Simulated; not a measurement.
**What do other settings change for liquid Li(F,Cl) at 1400 K (74 atoms)?**

Density of this cell: 1.13 g/cm³. The cell holds 74 atoms: 37 Li, 16 F and 21 Cl. Cell: a = 12.414 Å, b = 12.414 Å, c = 12.414 Å, α = 90.0°, β = 90.0°, γ = 90.0°. 74 atoms (37 Li, 16 F, 21 Cl) placed at random at 1.58 g/cm³, melted at 1600 K for 10 ps at fixed volume with the Lennard-Jones and Coulomb ion parameters for SPC/E (Joung and Cheatham, J. Phys. Chem. B 112, 9020 (2008)), full charges. Snapshot at the end of a hold of 15 ps at 1400 K and zero pressure.

Geometry: as built.

Reference run: Kohn-Sham DFT, PBE, PAW (set soft_2), plane waves, cutoff 420 eV, Γ point, fixed occupations.

```
r.m.s. force component                           : 0.3885 eV/Å
pressure                                         : -3.642 GPa
gap (highest filled to lowest empty level) : 3.203 eV
SCF cycles                                       : 9
time                                             : 16 s on 4 threads of Arm Neoverse V2, shared host
```

Variants, in no order:
A. charge -1 (smearing 0.025 eV, spin polarised)
B. k-mesh 2×2×2
C. cutoff 350 eV
D. r2SCAN+rVV10 (500 eV)

**Question.** Rank the variants by how far their forces lie from the reference's, least first.

B, C, D, A.

| variant | Δ force, r.m.s. (meV/Å) | share of r.m.s. force (%) |
| --- | --- | --- |
| B. k-mesh 2×2×2 | 0.432 | 0.111 |
| C. cutoff 350 eV | 1.07 | 0.274 |
| D. r2SCAN+rVV10 (500 eV) | 26.6 | 6.84 |
| A. charge -1 (smearing 0.025 eV, spin polarised) | 54.1 | 13.9 |

[Logs are printed without paths, hosts, clocks, repeated set-up lines and the standing remarks that a program may print on its own settings, such as how far it seeks lower states.]

[Hosts, paths, dates, database ids (printed as entryN), source tags and the programs' standing remarks are cut or masked in the printed files.]
